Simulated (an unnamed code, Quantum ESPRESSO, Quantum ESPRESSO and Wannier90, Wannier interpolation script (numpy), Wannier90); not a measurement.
## Spin Hall response of In

Aim: the intrinsic spin Hall conductivity of In and its change with filling.

Main program and level: Quantum ESPRESSO and Wannier90; PBE, plane waves, spinors with spin–orbit coupling; Wannier interpolation.

## 1. Starting point

It takes space group I4/mmm (No. 139, tetragonal). Conventional cell: a = 3.251 Å, b = 3.251 Å, c = 4.947 Å, α = 90.00°, β = 90.00°, γ = 90.00°. In has 12 In at 3.25 to 3.38 Å nearest.

The cell is taken from the Crystallography Open Database. 

## 2. Self-consistent run

A spin Hall current needs spin–orbit coupling here, so the states are spinors from the start. The run fixes the density and the energy scale for the windows of the Wannier step.

Contents of scf.in:

```
&control
  calculation = 'scf', prefix = 'w', outdir = './tmp', pseudo_dir = './pseudo'
/
&system
  ibrav = 0, nat = 1, ntyp = 1
  ecutwfc = 48
  occupations = 'smearing', smearing = 'fd', degauss = 0.003675
  nbnd = 21
  noncolin = .true., lspinorb = .true.
/
&electrons
  conv_thr = 1e-09, mixing_beta = 0.2, mixing_mode = 'plain', electron_maxstep = 100
/
CELL_PARAMETERS angstrom
 -1.62547000 1.62547000 2.47370000
 1.62547000 -1.62547000 2.47370000
 1.62547000 1.62547000 -2.47370000
ATOMIC_SPECIES
 In 1.0 In.upf
ATOMIC_POSITIONS crystal
 In 0.00000000 0.00000000 0.00000000
K_POINTS automatic
 9 9 9 0 0 0
```

On the command line:

```sh
OMP_NUM_THREADS=1 mpirun -n 2 pw.x -nk 2 -in scf.in > scf.out
```

What it wrote:

```text
[excerpt: banner, timings and solver notes left out]
Program PWSCF v.7.5 starts
     bravais-lattice index     =            0
     lattice parameter (alat)  =       6.3814  a.u.
     unit-cell volume          =     176.4256 (a.u.)^3
     number of atoms/cell      =            1
     number of atomic types    =            1
     number of electrons       =        13.00
     number of Kohn-Sham states=           21
     kinetic-energy cutoff     =      48.0000  Ry
     charge density cutoff     =     192.0000  Ry
     scf convergence threshold =      1.0E-09
     mixing beta               =       0.2000
     number of iterations used =            8  plain     mixing
     Exchange-correlation= PBE
                           (   1   4   3   4   0   0   0)
     Non magnetic calculation with spin-orbit
     celldm(1)=   6.381428  celldm(2)=   0.000000  celldm(3)=   0.000000
     celldm(4)=   0.000000  celldm(5)=   0.000000  celldm(6)=   0.000000
     crystal axes: (cart. coord. in units of alat)
               a(1) = (  -0.481349   0.481349   0.732534 )
               a(2) = (   0.481349  -0.481349   0.732534 )
               a(3) = (   0.481349   0.481349  -0.732534 )
     reciprocal axes: (cart. coord. in units 2 pi/alat)
               b(1) = (  0.000000  1.038748  0.682562 )
               b(2) = (  1.038748  0.000000  0.682562 )
               b(3) = (  1.038748  1.038748  0.000000 )
     PseudoPot. # 1 for In read from file:
     ./pseudo/In.upf
     Pseudo is Norm-conserving + core correction, Zval = 13.0
     Generated using ONCVPSP code by D. R. Hamann
     atomic species   valence    mass     pseudopotential
     In               13.00     1.00000     In( 1.00)
     16 Sym. Ops., with inversion, found
   Cartesian axes
     site n.     atom                  positions (alat units)
         1        In     tau(   1) = (   0.0000000   0.0000000   0.0000000  )
     number of k points=    75  Fermi-Dirac smearing, width (Ry)=  0.0037
                       cart. coord. in units 2pi/alat
        k(    1) = (   0.0000000   0.0000000   0.0000000), wk =   0.0013717
        k(    2) = (   0.1154164   0.1154164   0.0000000), wk =   0.0054870
        k(    3) = (   0.2308328   0.2308328   0.0000000), wk =   0.0054870
        k(    4) = (   0.3462492   0.3462492   0.0000000), wk =   0.0054870
        k(    5) = (   0.4616656   0.4616656   0.0000000), wk =   0.0054870
        k(    6) = (   0.1154164   0.0000000   0.0758402), wk =   0.0109739
        k(    7) = (   0.2308328   0.1154164   0.0758402), wk =   0.0219479
        k(    8) = (   0.3462492   0.2308328   0.0758402), wk =   0.0219479
[... cut ...]
    -3.5194  -3.5194   7.0509   7.0509   9.7614   9.7614  11.2948  11.2948
    16.2853  16.2853  19.2950  19.2950  24.4415
          k =-0.9233-0.1154-0.0758 (  1008 PWs)   bands (ev):
    -4.6103  -4.6103  -4.5412  -4.5412  -3.7440  -3.7440  -3.6778  -3.6778
    -3.4971  -3.4971   6.7093   6.7093   9.6424   9.6424  13.6223  13.6223
    13.9776  13.9776  21.0142  21.0143  21.1536
          k =-0.0000 0.6925-0.0000 (  1001 PWs)   bands (ev):
    -4.5816  -4.5816  -4.5010  -4.5010  -3.7380  -3.7380  -3.6677  -3.6677
    -3.5678  -3.5678   7.6137   7.6137   9.7531   9.7531   9.9689   9.9689
    17.2350  17.2350  19.8625  19.8625  28.2124
          k = 0.1154 0.8079-0.0000 (   995 PWs)   bands (ev):
    -4.5746  -4.5746  -4.5142  -4.5142  -3.7468  -3.7468  -3.6573  -3.6573
    -3.5269  -3.5269   8.1974   8.1974   9.0010   9.0010  11.2030  11.2030
    14.3125  14.3125  21.4166  21.4166  24.4968
          k =-0.0000-0.0000 0.6067 (  1014 PWs)   bands (ev):
    -4.6458  -4.6458  -4.5615  -4.5615  -3.7340  -3.7340  -3.6856  -3.6856
    -3.4652  -3.4652   6.3444   6.3444   9.3182   9.3182  15.2158  15.2158
    15.6108  15.6108  18.8164  18.8171  18.8238
          k = 0.0000 0.9233 0.0000 (  1014 PWs)   bands (ev):
    -4.6317  -4.6317  -4.5556  -4.5556  -3.7333  -3.7333  -3.6866  -3.6866
    -3.4749  -3.4749   7.7593   7.7593   8.1093   8.1093  13.4864  13.4864
    15.5469  15.5469  18.8853  18.8853  20.8942
     the Fermi energy is    10.6217 ev
!    total energy              =    -132.77048399 Ry
     estimated scf accuracy    <          7.7E-10 Ry
     smearing contrib. (-TS)   =      -0.00036998 Ry
     internal energy E=F+TS    =    -132.77011401 Ry
     The total energy is F=E-TS. E is the sum of the following terms:
     one-electron contribution =     -33.11481652 Ry
     hartree contribution      =      27.37914334 Ry
     xc contribution           =     -40.01446049 Ry
     ewald contribution        =     -87.01998034 Ry
     convergence has been achieved in   9 iterations
     XML data file, charge density, pseudopotentials, collected wavefunctions
     Called by init_run:
     Called by electrons:
     Called by c_bands:
     Called by *egterg:
     Called by h_psi:
                                        0.00s GPU  (    1556 calls)
     General routines
     Parallel routines
=------------------------------------------------------------------------------=
   JOB DONE.
=------------------------------------------------------------------------------=
=------------------------------------------------------------------------------=
   JOB DONE.
=------------------------------------------------------------------------------=
```

The job ended after 25 s (2 MPI ranks of Arm Neoverse V2, shared host; 50 s of CPU time).

This step gave:

```
Fermi energy : 10.62 eV
```

The run, held to time reversal, converged; its Fermi energy lies at 10.62 eV on this program's zero.

## 3. States along a path

A path that lies mostly off the mesh serves as the test of the interpolation.

Contents of bands.in:

```
&control
  calculation = 'bands', prefix = 'w', outdir = './tmp', pseudo_dir = './pseudo', verbosity = 'low'
/
&system
  ibrav = 0, nat = 1, ntyp = 1
  ecutwfc = 48
  occupations = 'smearing', smearing = 'fd', degauss = 0.003675
  nbnd = 21
  noncolin = .true., lspinorb = .true.
/
&electrons
  conv_thr = 1e-09, mixing_beta = 0.2, mixing_mode = 'plain', electron_maxstep = 100, diago_full_acc = .true.
/
CELL_PARAMETERS angstrom
 -1.62547000 1.62547000 2.47370000
 1.62547000 -1.62547000 2.47370000
 1.62547000 1.62547000 -2.47370000
ATOMIC_SPECIES
 In 1.0 In.upf
ATOMIC_POSITIONS crystal
 In 0.00000000 0.00000000 0.00000000
K_POINTS crystal_b
6
 0.00000000 0.00000000 0.00000000 10
 -0.00000000 0.00000000 0.50000000 10
 0.25000000 0.25000000 0.25000000 10
 0.00000000 0.50000000 -0.00000000 10
 0.00000000 0.00000000 0.00000000 10
 0.50000000 0.50000000 -0.50000000 10
```

On the command line:

```sh
OMP_NUM_THREADS=1 mpirun -n 2 pw.x -nk 2 -in bands.in > bands.out
```

What it wrote:

```text
[excerpt: banner, timings and solver notes left out]
[banner, memory and clock lines left out]
     bravais-lattice index     =            0
     lattice parameter (alat)  =       6.3814  a.u.
     unit-cell volume          =     176.4256 (a.u.)^3
     number of atoms/cell      =            1
     number of atomic types    =            1
     number of electrons       =        13.00
     number of Kohn-Sham states=           21
     kinetic-energy cutoff     =      48.0000  Ry
     charge density cutoff     =     192.0000  Ry
     Exchange-correlation= PBE
[...]
-4.6467  -4.6467  -4.5625  -4.5625  -3.7341  -3.7341  -3.6855  -3.6855
    -3.4642  -3.4642   6.4776   6.4776   9.1566   9.1566  15.1969  15.1969
    15.5918  15.5918  18.8067  18.8067  18.8137
          k = 0.0000 0.0000 0.6826 (  1014 PWs)   bands (ev):
    -4.6488  -4.6488  -4.5651  -4.5651  -3.7328  -3.7328  -3.6833  -3.6833
    -3.4580  -3.4580   7.6344   7.6344   7.8786   7.8786  15.1161  15.1161
    15.5106  15.5106  18.7655  18.7655  18.7709
     XML data file, pseudopotentials, collected wavefunctions
                                        0.00s GPU  (    1360 calls)
                                        0.00s GPU  (    1360 calls)
```

Wall time 17 s (2 MPI ranks); 33 s of CPU time.

## 4. Non-self-consistent run

This interface needs every point of a uniform mesh, without symmetry, and many empty states for the outer window.

Contents of nscf.in:

```
&control
  calculation = 'nscf', prefix = 'w', outdir = './tmp', pseudo_dir = './pseudo', verbosity = 'low'
/
&system
  ibrav = 0, nat = 1, ntyp = 1
  ecutwfc = 48
  occupations = 'smearing', smearing = 'fd', degauss = 0.003675
  nbnd = 24
  noncolin = .true., lspinorb = .true.
  nosym = .true., noinv = .true.
/
&electrons
  conv_thr = 1e-09, mixing_beta = 0.2, mixing_mode = 'plain', electron_maxstep = 100, diago_full_acc = .true.
/
CELL_PARAMETERS angstrom
 -1.62547000 1.62547000 2.47370000
 1.62547000 -1.62547000 2.47370000
 1.62547000 1.62547000 -2.47370000
ATOMIC_SPECIES
 In 1.0 In.upf
ATOMIC_POSITIONS crystal
 In 0.00000000 0.00000000 0.00000000
K_POINTS crystal
216
 0.0000000000 0.0000000000 0.0000000000 0.00462963
 0.0000000000 0.0000000000 0.1666666667 0.00462963
 0.0000000000 0.0000000000 0.3333333333 0.00462963
 ... (the rest of the uniform mesh)
```

On the command line:

```sh
OMP_NUM_THREADS=1 mpirun -n 2 pw.x -nk 2 -in nscf.in > nscf.out
```

What it wrote:

```text
[excerpt: banner, timings and solver notes left out]
[banner, memory and clock lines left out]
     bravais-lattice index     =            0
     lattice parameter (alat)  =       6.3814  a.u.
     unit-cell volume          =     176.4256 (a.u.)^3
     number of atoms/cell      =            1
     number of atomic types    =            1
     number of electrons       =        13.00
     number of Kohn-Sham states=           24
     kinetic-energy cutoff     =      48.0000  Ry
     charge density cutoff     =     192.0000  Ry
[...]
./tmp/w.save/charge-density
     Starting wfcs are   18 randomized atomic wfcs +    6 random wfcs
     Band Structure Calculation
     c_bands:  2 eigenvalues not converged
     c_bands:  2 eigenvalues not converged
     c_bands:  2 eigenvalues not converged
     End of band structure calculation
     Number of k-points >= 100: set verbosity='high' to print the bands.
     the Fermi energy is    10.4468 ev
     (compare with:    10.6217 eV, computed in scf)
     XML data file, pseudopotentials, collected wavefunctions
                                        0.00s GPU  (    6512 calls)
                                        0.00s GPU  (    6512 calls)
```

Run time: 93 s. Hardware: 2 MPI ranks.

## 5. Overlaps, projections and spin matrices

Overlaps between neighbouring points give spreads and the position operator; the spin matrices serve the spin current.

Contents of pw2wan.in:

```
&inputpp
  outdir = './tmp', prefix = 'w', seedname = 'w'
  write_mmn = .true., write_amn = .true., write_spn = .true., spn_formatted = .true.
/
```

On the command line:

```sh
OMP_NUM_THREADS=1 mpirun -n 2 pw2wannier90.x -in pw2wan.in > pw2wannier90.out
```

What it wrote:

```text
[excerpt: banner, timings and solver notes left out]
[banner, memory and clock lines left out]
     Reading nscf_save data
     ./tmp/w.save/
     IMPORTANT: XC functional enforced from input :
     Exchange-correlation= PBE
                           (   1   4   3   4   0   0   0)
     Any further DFT definition will be discarded
     Please, verify this is what you really want
     Reading collected, re-writing distributed wavefunctions
      Spin CASE ( non-collinear )
  Wannier mode is: standalone
  -----------------
  *** Reading nnkp
  -----------------
[...]
0.000000    0.000000    0.000000  1  1  1    1.000000
[... cut ...]
  *** Compute  A projections
  Number of local k points =      216
  AMN calculated
  ---------------
  *** Compute  M
  ---------------
  Number of local k points =      216
  MMN calculated
  ------------------
  *** Compute  Spin
  ------------------
  Number of local k points =      216
  SPIN calculated
  *** Orbital terms are not computed
  *** SHC terms are not computed
  ----------------
  *** Write bands
  ----------------
  *** Plot info is not printed
  *** Parity info is not printed
  ------------
  *** Stop pp
  ------------
     Internal routines:
     Internal routines:
```

Run time: 14 s. Hardware: 2 MPI ranks; 27 s of CPU time.

## 6. Wannier90

Wannier90 first disentangles the subspace, then fixes the gauge.

Contents of w.win:

```
num_wann = 8
num_bands = 14
exclude_bands = 1-10
dis_win_max = 23.77
dis_froz_max = 12.02
dis_num_iter = 200
dis_conv_tol = 1e-7
dis_mix_ratio = 0.8
num_iter = 200
conv_tol = 1e-6
conv_window = 4
num_print_cycles = 50
guiding_centres = true
spinors = true
spn_formatted = true
write_u_matrices = true
begin projections
f=0.000000,0.000000,0.000000:s;p
end projections
begin unit_cell_cart
ang
 -1.62547000 1.62547000 2.47370000
 1.62547000 -1.62547000 2.47370000
 1.62547000 1.62547000 -2.47370000
end unit_cell_cart
begin atoms_frac
In 0.00000000 0.00000000 0.00000000
end atoms_frac
mp_grid = 6 6 6
begin kpoints
 0.0000000000 0.0000000000 0.0000000000
 0.0000000000 0.0000000000 0.1666666667
 0.0000000000 0.0000000000 0.3333333333
 ... (the rest of the uniform mesh)
end kpoints
```

On the command line:

```sh
OMP_NUM_THREADS=1 mpirun -n 2 wannier90.x w > wannier90.out
```

What it wrote:

```text
[excerpt: banners, tables of k-points and intermediate centres left out]
                                    SYSTEM
                                    ------
                              Lattice Vectors (Ang)
                    a_1    -1.625470   1.625470   2.473700
                    a_2     1.625470  -1.625470   2.473700
                    a_3     1.625470   1.625470  -2.473700
                   Unit Cell Volume:      26.14357  (Ang^3)
                        Reciprocal-Space Vectors (Ang^-1)
                    b_1    -0.000000   1.932729   1.269997
                    b_2     1.932729  -0.000000   1.269997
                    b_3     1.932729   1.932729  -0.000000
 *----------------------------------------------------------------------------*
 |   Site       Fractional Coordinate          Cartesian Coordinate (Ang)     |
 +----------------------------------------------------------------------------+
 | in   1   0.00000   0.00000   0.00000   |    0.00000   0.00000   0.00000    |
 *----------------------------------------------------------------------------*
                                ------------
                                K-POINT GRID
                                ------------
             Grid size =  6 x  6 x  6      Total points =  216
 *---------------------------------- MAIN ------------------------------------*
 |  Number of Wannier Functions               :                 8             |
 |  Number of Objective Wannier Functions     :                 8             |
 |  Number of input Bloch states              :                14             |
 |  Output verbosity (1=low, 5=high)          :                 1             |
[... cut ...]
                   ------------------------------------------
   A_mn = <psi_m|g_n> --> S = A.A^+ --> U = S^-1/2.A
   In dis_project... done
   Using an inner window (linner = T)
   In dis_proj_froz... done
                   Extraction of optimally-connected subspace
                   ------------------------------------------
 +---------------------------------------------------------------------+<-- DIS
 |  Iter     Omega_I(i-1)      Omega_I(i)      Delta (frac.)    Time   |<-- DIS
 +---------------------------------------------------------------------+<-- DIS
[... further iterations ...]
             <<<      Delta < 1.000E-07  over  3 iterations     >>>
             <<< Disentanglement convergence criteria satisfied >>>
        Final Omega_I    13.83832049 (Ang^2)
 +----------------------------------------------------------------------------+
 Writing checkpoint file w.chk... done
 *------------------------------- WANNIERISE ---------------------------------*
[... further iterations ...]
 +--------------------------------------------------------------------+<-- CONV
 Initial State
      0     0.214E+02     0.0000000000       21.3801188587  <-- CONV
      1    -0.124E+00     0.1788003232       21.2558606233  <-- CONV
             <<<     Delta < 1.000E-06  over  4 iterations     >>>
             <<< Wannierisation convergence criteria satisfied >>>
 Final State
  WF centre and spread    1  (  0.000000,  0.000000,  0.000000 )     1.95437633
  WF centre and spread    2  (  0.000000, -0.000000,  0.000000 )     1.95437633
  WF centre and spread    3  ( -0.000000, -0.000000, -0.000000 )     2.98412611
  WF centre and spread    4  (  0.000000,  0.000000, -0.000000 )     2.98412611
  WF centre and spread    5  ( -0.000000,  0.000000,  0.000000 )     2.83361318
  WF centre and spread    6  ( -0.000000, -0.000000,  0.000000 )     2.83361318
  WF centre and spread    7  (  0.000000, -0.000000, -0.000000 )     2.83361318
  WF centre and spread    8  (  0.000000, -0.000000, -0.000000 )     2.83361318
  Sum of centres and spreads ( -0.000000, -0.000000, -0.000000 )    21.21145760
         Spreads (Ang^2)       Omega I      =    13.838320488
        ================       Omega D      =     0.000364093
                               Omega OD     =     7.372773021
    Final Spread (Ang^2)       Omega Total  =    21.211457601
 Writing checkpoint file w.chk... done
 *---------------------------------------------------------------------------*
 |                               PLOTTING                                    |
 *---------------------------------------------------------------------------*
 All done: wannier90 exiting
```

Numbers from this step:

```
gauge-invariant spread : 13.84 Å²
diagonal spread        : 3.64e-4 Å²
off-diagonal spread    : 7.373 Å²
total spread           : 21.21 Å²
```

[end of part 1 of 3]

[Logs and program files are shortened in this print: banners, set-up blocks, solver, clock and traceback lines can be left out without a mark of their own.]

[Logs are printed without paths, hosts, clocks, repeated set-up lines and the standing remarks that a program may print on its own settings, such as how far it seeks lower states.]

[Hosts, paths, dates, database ids (printed as entryN), source tags and the programs' standing remarks are cut or masked in the printed files.]

[Where a cell is said to come from a database of computed structures, the database is the Materials Project.]

[Lattice constants of own cells that a recipe calls measured were typed without a cited source.]
